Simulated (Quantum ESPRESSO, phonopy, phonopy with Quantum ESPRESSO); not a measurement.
Computed results, one entry a study.

```json
{"subject": "Grüneisen parameters and expansion of Be2C (Fm-3m)", "lattice_ang": [[0.0, 2.1347, 2.1347], [2.1347, 0.0, 2.1347], [2.1347, 2.1347, 0.0]], "atoms": [["Be", 0.25, 0.25, 0.25], ["Be", 0.75, 0.75, 0.75], ["C", 0.0, 0.0, 0.0]], "method": "DFT LDA, scalar-relativistic, plane waves, GBRV ultrasoft pseudopotentials", "program": "Quantum ESPRESSO 7.5, phonopy with Quantum ESPRESSO 4.10.0 / 7.5 and phonopy 4.10.0", "settings_of_one_run": "cutoff 45 Ry, 8×8×8 k-mesh, fixed occupations, 2×2×2 supercell, supercell k mesh 4×4×4, displacement 0.02 Å", "notes": "The database entry behind the starting cell differs from later determinations by our own check (0.1 to 0.3 % short, probably kX units). The printed pressures lie 0.21 GPa below −dE/dV of the same runs on average, in a series that spans 17 GPa: energy and stress disagree, as they do when the basis is incomplete, so the pressures are not converged.", "results": {"volume_expansion_coefficient_at_300_k": "19.54 1e-6/K", "isothermal_bulk_modulus_at_300_k": "205.9 GPa", "c_p_at_300_k": "12.73 J/mol-atom/K", "grueneisen_parameter_at_300_k": "1.266", "mean_mode_grueneisen_parameter_at_300_k": "1.22"}}
```

Measured cost of this study's runs, whether or not they are used above (LDA, Be2C, cutoff 45 Ry), on shared hosts:

| program | run | atoms | k-mesh | supercell | hardware | runs | wall time |
| --- | --- | --- | --- | --- | --- | --- | --- |
| Quantum ESPRESSO's pw.x | SCF | 3 | 8×8×8 | – | 4 MPI ranks of Arm Neoverse N1 | 1 | 2.6 s |
| Quantum ESPRESSO's pw.x | cell relaxation | 3 | 12×12×12 | – | 4 MPI ranks of Arm Neoverse N1 | 1 | 18 s |
| Quantum ESPRESSO's pw.x | SCF | 3 | 12×12×12 | – | 4 MPI ranks of Arm Neoverse N1 | 6 | 4.6 to 8 s each |
| Quantum ESPRESSO's ph.x | phonons by linear response | 3 | 12×12×12 | – | 4 MPI ranks of Arm Neoverse N1 | 6 | 83 to 92 s each |
| Quantum ESPRESSO's pw.x | SCF | 24 in the unit cell | 4×4×4 | 2×2×2 | 2 MPI ranks of Arm Neoverse N1 | 7 | 4.1 to 4.9 min each |

Each time is that of one step. Some steps read the files of earlier runs, which need not all be listed here.

[Logs are printed without paths, hosts, clocks, repeated set-up lines and the standing remarks that a program may print on its own settings, such as how far it seeks lower states.]

[Hosts, paths, dates, database ids (printed as entryN), source tags and the programs' standing remarks are cut or masked in the printed files.]

[A step with changed settings may run another functional than the one named; its input shows which.]
